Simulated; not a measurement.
# Where C_O puts its levels in the gap of ScOF (P2_1/c)

Charge states of C_O in ScOF (P2_1/c), set against the band edges. Model: a cell of 48 host atoms with 1 O taken out and 1 C put in.

Method: place-levels on r2SCAN runs: charge-transition levels and formation energies with image-charge correction and potential alignment at the atomic sites.

### 1. Set-up

The cell holds 48 atoms: 16 Sc, 15 O, 1 C and 16 F. Cell: a = 9.479 Å, b = 8.448 Å, c = 9.479 Å, α = 109.8°, β = 114.3°, γ = 108.8°. It derives from ScOF (space group P2_1/c). Nearest the centre at fractional (0.633, 0.528, 0.649): C32 at 0.00 Å, Sc16 at 2.07 Å, Sc1 at 2.09 Å, Sc12 at 2.09 Å, Sc7 at 2.14 Å, F43 at 2.56 Å, O23 at 2.57 Å, O20 at 2.62 Å.

The host's dielectric constants go in as inputs: principal values (3.32, 3.97, 4.06) for the electrons alone, principal values (9.40, 15.18, 16.21) with the ions, computed on the host (DFPT, PBEsol).

The cell's shortest repeat is 8.4 Å.

### 2. Charge states

Levels follow from differences of total energies between charge states, each relaxed by itself.

Each atom starts 0.08 Å or so off its site in a random direction. Forces are taken at the zone centre alone. The cell holds 2 electrons more than the neutral one, with a uniform background that keeps it neutral on the whole.

One state's input; the others differ in charge, spin, start and seed, and in occupations where the table says so.

The input, qm2.relax/input.yaml:

```yaml
crystal:
  lattice:
    - [-6.06406847, 5.14493176, 5.15802668]
    - [4.27418269, -5.14493176, 5.16083909]
    - [6.06406847, 5.14493176, -5.15802668]
  atoms:
    - { symbol: Sc, position: [0.38010916, 0.48977511, 0.58218967] }
    - { symbol: Sc, position: [0.38010916, 0.98977511, 0.08218967] }
[... 4 atom lines left out ...]
    - { symbol: Sc, position: [0.59241456, 0.26022489, 0.64033405] }
[... 4 atom lines left out ...]
    - { symbol: Sc, position: [0.61989084, 0.51022489, 0.41781033] }
[... 3 atom lines left out ...]
    - { symbol: Sc, position: [0.90758544, 0.73977511, 0.85966595] }
    - { symbol: O, position: [0.37926122, 0.27820185, 0.64515128] }
[... 2 atom lines left out ...]
    - { symbol: O, position: [0.87926122, 0.77820185, 0.64515128] }
    - { symbol: O, position: [0.36694944, 0.47179815, 0.35105937] }
[... 1 atom line left out ...]
    - { symbol: O, position: [0.86694944, 0.47179815, 0.85105937] }
[... 1 atom line left out ...]
    - { symbol: O, position: [0.12073878, 0.22179815, 0.35484872] }
    - { symbol: O, position: [0.12073878, 0.72179815, 0.85484872] }
    - { symbol: O, position: [0.62073878, 0.22179815, 0.85484872] }
    - { symbol: O, position: [0.62073878, 0.72179815, 0.35484872] }
[... 3 atom lines left out ...]
    - { symbol: O, position: [0.63305056, 0.52820185, 0.64894063] }
[... 1 atom line left out ...]
    - { symbol: F, position: [0.49334763, 0.80089879, 0.63486309] }
[... 1 atom line left out ...]
    - { symbol: F, position: [0.99334763, 0.80089879, 0.13486309] }
[... 2 atom lines left out ...]
    - { symbol: F, position: [0.8339643, 0.44910121, 0.44244884] }
    - { symbol: F, position: [0.8339643, 0.94910121, 0.94244884] }
[... 2 atom lines left out ...]
    - { symbol: F, position: [0.50665237, 0.19910121, 0.36513691] }
    - { symbol: F, position: [0.50665237, 0.69910121, 0.86513691] }
[... 3 atom lines left out ...]
    - { symbol: F, position: [0.6660357, 0.55089879, 0.05755116] }
  supercell: [1, 1, 1]
  defects: [{ substitution: { at: 31, symbol: C } }]
total_charge: -2
basis:
  ecutwfc: 500
  xc_grid: 2
hamiltonian:
  xc: r2scan
kpoints:
  mp_grid: { grid: [1, 1, 1] }
scf:
  occupations: { method: fixed }
  max_iter: 100
output:
  forces: true
  charged_corrections:
    epsilon: [[3.33, 0.0, -0.09], [0.0, 4.06, 0.0], [-0.09, 0.0, 3.96]]
    static_epsilon: [[9.5, 0.0, -0.75], [0.0, 16.21, 0.0], [-0.75, 0.0, 15.08]]
relax:
  f_tol: 0.02
  max_steps: 80
  random_displacement: { amplitude: 0.08, seed: 2767 }
checkpoint:
  write: "../qm2.relax.run"
  compress: false
  write_wavefunctions: true
  write_every: 100000
```

Command:

```sh
$ dft run input.yaml --threads 4 --pin off --max-ram 6594MiB --backend cpu --events-out ev --progress --plain --runs-dir out
```

The run of this state that the levels use, under r2SCAN:

The input, qm2.point/input.yaml:

```yaml
crystal:
  checkpoint: "../qm2.relax.run"
  host: checkpoint
total_charge: -2
basis:
  ecutwfc: 500
  xc_grid: 2
hamiltonian:
  xc: r2scan
kpoints:
  mp_grid: { grid: [1, 1, 1] }
scf:
  occupations: { method: fermi_dirac, width: 0.01 }
  max_iter: 100
output:
  forces: true
  eigenvalues: true
  charged_corrections:
    epsilon: [[3.33, 0.0, -0.09], [0.0, 4.06, 0.0], [-0.09, 0.0, 3.96]]
    static_epsilon: [[9.5, 0.0, -0.75], [0.0, 16.21, 0.0], [-0.75, 0.0, 15.08]]
    defect_position: [0.632932, 0.528129, 0.648904]
  eigenstates: { localisation: true }
  populations: true
checkpoint:
  read: "../qm2.relax.run"
  write: "../qm2.point.run"
  compress: false
  write_wavefunctions: false
  write_every: 100000
```

Relaxations under r2SCAN at the zone centre alone; times on 4 threads of Arm Neoverse V2, shared host:

```
charge  moment (μB)  occupations        outcome  steps  largest displacement against the far atoms (Å)     time
    −2            0        fixed      converged      6                                            0.15     38 s
    −1            1        fixed      converged      9                                            0.13  2.1 min
     0            0        fixed  not converged      -                                               -     42 s
     0            0  fermi-dirac      converged     16                                            0.72     96 s
     0            2        fixed      converged     12                                            0.18  2.5 min
```

Single points under r2SCAN at the zone centre alone; times on 4 threads of Arm Neoverse V2, shared host:

```
charge  moment (μB)  occupations    outcome   time
    −2            0  fermi-dirac  converged  4.3 s
    −1            1  fermi-dirac  converged   18 s
     0            0  fermi-dirac  converged  4.5 s
     0            2  fermi-dirac  converged   18 s
```

Distances (Å) from C32 to the nearest atoms after relaxation with r2SCAN:

```
charge  moment (μB)       1.       2.       3.       4.       5.      6.
    −2            0  Sc 2.02  Sc 2.03  Sc 2.05  Sc 2.06   O 2.67  F 2.69
    −1            1  Sc 2.08  Sc 2.11  Sc 2.13  Sc 2.15   O 2.63  O 2.63
     0            0   O 1.59  Sc 2.11  Sc 2.14  Sc 2.16  Sc 2.36  O 2.69
     0            2  Sc 2.15  Sc 2.16  Sc 2.23  Sc 2.30   O 2.60  O 2.64
```

### 3. place-levels, r2SCAN

A charged cell interacts with its images and the background, and its potential has another zero than the host's. place-levels removes the first by a point-charge model, screened by the static dielectric constant since the ions have relaxed around the charge, and the second by comparing potentials at atoms far from the defect.

The host is a run of the defect-free crystal in the same cutoffs, grids and k-points, so that basis and sampling errors cancel in part in the differences. Chemical potentials are energies per atom of O (O2 molecule) and C (diamond), run with the same functional and cutoff. Carbon is taken as diamond, which semilocal functionals can put about 0.1 eV an atom over graphite.

The input, levels.point.yaml:

```yaml
host:
  run: host.point.run
states: [qm2.point.run, qm1_M1.point.run, q0.point.run, q0_M2.point.run]
geometry_from:
  qm2.point.run: qm2.relax.run
  qm1_M1.point.run: qm1_M1.relax.run
  q0.point.run: q0.relax_smeared.run
  q0_M2.point.run: q0_M2.relax.run
  host.point.run: host.relax.run
chemical_potentials:
  O:
    energy: -565.983079
    dataset: "<sha256 of the dataset>"
  C:
    energy: -251.555749
    dataset: <sha256 of the dataset>
```

Command:

```sh
$ dft place-levels levels.point.yaml -- --threads 4 --pin off --max-ram 6594MiB
```

Numbers of over 12 decimals in the logs are rounded to 6 here.

The program printed:

```text
[... repeated set-up lines and file paths are left out, and long positions are rounded to six places ...]
(0/-1) 2.668 eV above the valence edge, 2.499 eV under the conduction edge
(-1/-2) 3.250 eV above the valence edge, 1.918 eV under the conduction edge
formation energy of charge 0: +9.588 eV with the Fermi level at the valence edge
formation energy of charge -1: +12.256 eV with the Fermi level at the valence edge
formation energy of charge -2: +15.506 eV with the Fermi level at the valence edge
  edges by r2scan, gap 5.168 eV; the host is sampled to repeats of 8.45 Å
  the defect's cells are sampled to repeats of 8.45 Å, like sampling
  charge 0: +0.000 eV for its dipole among its images, +0.000 omitted
  charge -1: -56077.0010 eV with its correction of +0.149 eV, at epsilon [[9.5, 0, -0.75], [0, 16.21, 0], [-0.75, 0, 15.08]], aligned at sites: +0.0422 eV, mean over 22 atomic sites at or beyond 4.22 Å from the host's site at [0.6331, 0.5285, 0.6492] by the [...]
  charge -2: -56066.6895 eV with its correction of +0.615 eV, at epsilon [[9.5, 0, -0.75], [0, 16.21, 0], [-0.75, 0, 15.08]], aligned at sites: +0.0754 eV, mean over 22 atomic sites at or beyond 4.22 Å from the host's site at [0.6331, 0.5285, 0.6492] by the [...]
  charge 0: states[2] (q0.point.run) stands 0.206 eV higher, with a moment of 0.00 μB against 2.00
  of the host: its band edges are its mesh's, and a band can turn off it. A run with kpoints.band_path: { path: [VBM, CBM], npoints: 1 } finds the zone's; [...]
  of states[3] (q0_M2.point.run): its only k-point is the zone centre, where a defect's energies can be off by tenths of an eV or more: see "From the zone centre to a mesh" in the quickstart; [...]
  of states[1] (qm1_M1.point.run): how wide its charge is, is not read beside other atoms or cores, and a band state would take no correction. [...]
  of states[0] (qm2.point.run): how wide its charge is, is not read beside other atoms or cores, and a band state would take no correction. [...]
  of states[2] (q0.point.run): its only k-point is the zone centre, where a defect's energies can be off by tenths of an eV or more: see "From the zone centre to a mesh" in the quickstart; [...]
```

Elapsed: 0.31 s, on 4 threads of Arm Neoverse V2, shared host.

Levels between the charges placed, in eV above the valence top:

```
        gap (eV)  (0/−1)  (−1/−2)
r2SCAN      5.17    2.67     3.25
```

Corrections by state:

```
charge  moment (μB)  image terms and alignment (eV)  band filling (eV)                                 ε used  over the lowest of its charge, as the program ranks them, band filling apart (eV)
     0          2.0                           0.000                  -                                      -                                                                              0.000
    −1          1.0                           0.149                  -  principal values (9.40, 15.18, 16.21)                                                                              0.000
    −2          0.0                           0.615                  -  principal values (9.40, 15.18, 16.21)                                                                              0.000
     0          0.0                           0.000                  -                                      -                                                                              0.206
```

From the program's caveats on the states, each cut to its opening words:

- charge 0 (2 μB), −1 (1 μB), −2, 0: its only k-point is the zone centre, where a defect's energies can be off by tenths of an eV or more
- charge 0 (2 μB): its displacements don't fall off away from the defect: farther atoms stand 0.023 Å off the host's places
- charge 0 (2 μB), −1 (1 μB): flagged: stability check not made
- charge −1 (1 μB), −2: how wide its charge is, is not read beside other atoms or cores, and a band state would take no correction
- charge −1 (1 μB): its displacements don't fall off away from the defect: farther atoms stand 0.017 Å off the host's places
- charge −2: its alignment with the host at atomic sites is doubtful: the mean over the far sites moves by +0.0674 eV from their farther parts to their nearer, more than [...]
- charge −2: its displacements don't fall off away from the defect: farther atoms stand 0.021 Å off the host's places
- charge 0: its alignment with the host at atomic sites is doubtful: the mean over the far sites moves by -0.1050 eV from their farther parts to their nearer, more than [...]
- charge 0: the far atoms show a dipole or second moment of the defect's charge, for which the correction takes or leaves out 0.181 eV: further moments aren't read, and [...]

Chemical potentials of the elements' reference phases, run alike. Formation energies (elemental references), with the Fermi level at the valence top and at the conduction bottom (gap 5.17 eV):

```
charge  at valence top (eV)  at conduction bottom (eV)  correction included (eV)
     0                 9.59                       9.59                      0.00
    −1                12.26                       7.09                      0.15
    −2                15.51                       5.17                      0.61
```

(Fermi level (eV), lowest formation energy (eV)): (0.00, 9.59), (0.47, 9.59), (0.94, 9.59), (1.41, 9.59), (1.88, 9.59), (2.35, 9.59), (2.82, 9.44), (3.29, 8.93), (3.76, 7.99), (4.23, 7.05), (4.70, 6.11), (5.17, 5.17)

Transition levels lie at 2.67 eV (0/−1) and 3.25 eV (−1/−2) above the valence top.

### 4. A changed set-up

The levels are placed again with one choice changed, to see how much they rest on it.

levels.try1.yaml is levels.point.yaml with these lines changed:

```diff
+epsilon:
+  - [3.33, 0.0, -0.09]
+  - [0.0, 4.06, 0.0]
+  - [-0.09, 0.0, 3.96]
+static_epsilon:
+  - [3.33, 0.0, -0.09]
+  - [0.0, 4.06, 0.0]
+  - [-0.09, 0.0, 3.96]
```

Command:

```sh
$ dft place-levels levels.try1.yaml -- --threads 4 --pin off --max-ram 6594MiB
```

The program printed:

```text
(0/-1) 2.987 eV above the valence edge, 2.180 eV under the conduction edge
(-1/-2) 4.231 eV above the valence edge, 0.936 eV under the conduction edge
formation energy of charge 0: +9.588 eV with the Fermi level at the valence edge
formation energy of charge -1: +12.575 eV with the Fermi level at the valence edge
formation energy of charge -2: +16.806 eV with the Fermi level at the valence edge
  edges by r2scan, gap 5.168 eV; the host is sampled to repeats of 8.45 Å
[... the lines on each state left out ...]
```

Wall time 0.3 s (4 threads of Arm Neoverse V2, shared host).

The change: the electronic dielectric constant for relaxed ions.

Levels in eV above the valence top; the changed ones are not the defect's:

```
           gap (eV)  (0/−1)  (−1/−2)
  changed      5.17    2.99     4.23
as set up      5.17    2.67     3.25
```

The largest shift is 0.98 eV.

### 5. Outcome

```yaml
gap_of_the_host: 5.17 eV (r2SCAN)
level_0_minus_1: 2.67 eV above the valence top
level_minus_1_minus_2: 3.25 eV above the valence top
lowest_of_the_charges_placed_just_above_the_valence_top_0p02_ev: 0
lowest_of_the_charges_placed_just_below_the_conduction_bottom_0p02_ev: −2
lowest_formation_energy_at_mid_gap_of_the_charges_run_elemental_references: 9.59 eV
```

Of the charges placed (−2, −1 and 0), the lowest changes at 2.67 eV (0/−1) and 3.25 eV (−1/−2) above the valence top, in a gap of 5.17 eV. Charges above 0 and below −2 were not placed, so these runs say nothing of levels that involve them. States placed: 0 at 2 μB and 0 μB; −1 at 1 μB; −2 at 0 μB. Other spin states or structures, where not listed, weren't placed. C is taken at its element; compounds, which aren't counted here, bound the chemical potentials and would shift these formation energies. The host's edges are those of its k-mesh, which holds the zone centre of the supercell; an edge off that mesh would narrow the gap. The program doubts the alignment of potentials for at least one state, a sign that the cell is small. What this leaves open: sampling at the zone centre alone can move energies of charged and open-shell states by tenths of an eV or more in cells of this size; the images are only 8.4 Å apart; r2SCAN makes the gap too small and tends to spread out bound carriers; where a gas molecule sets a chemical potential or the host's formation energy, its binding is uncorrected.

[Logs are printed without paths, hosts, clocks, repeated set-up lines and the standing remarks that a program may print on its own settings, such as how far it seeks lower states.]

[Hosts, paths, dates, database ids (printed as entryN), source tags and the programs' standing remarks are cut or masked in the printed files.]

[Where a table of states has a column of steps, it counts the stored structures, which are thinned; the runs took as many ionic steps or more.]

[A defect's name tells the site on which it was built; relaxed atoms can leave that site.]

[For some hosts the program warned that the k-mesh of the response run may be too coarse for force constants and the static dielectric constant; such warnings are not shown here.]
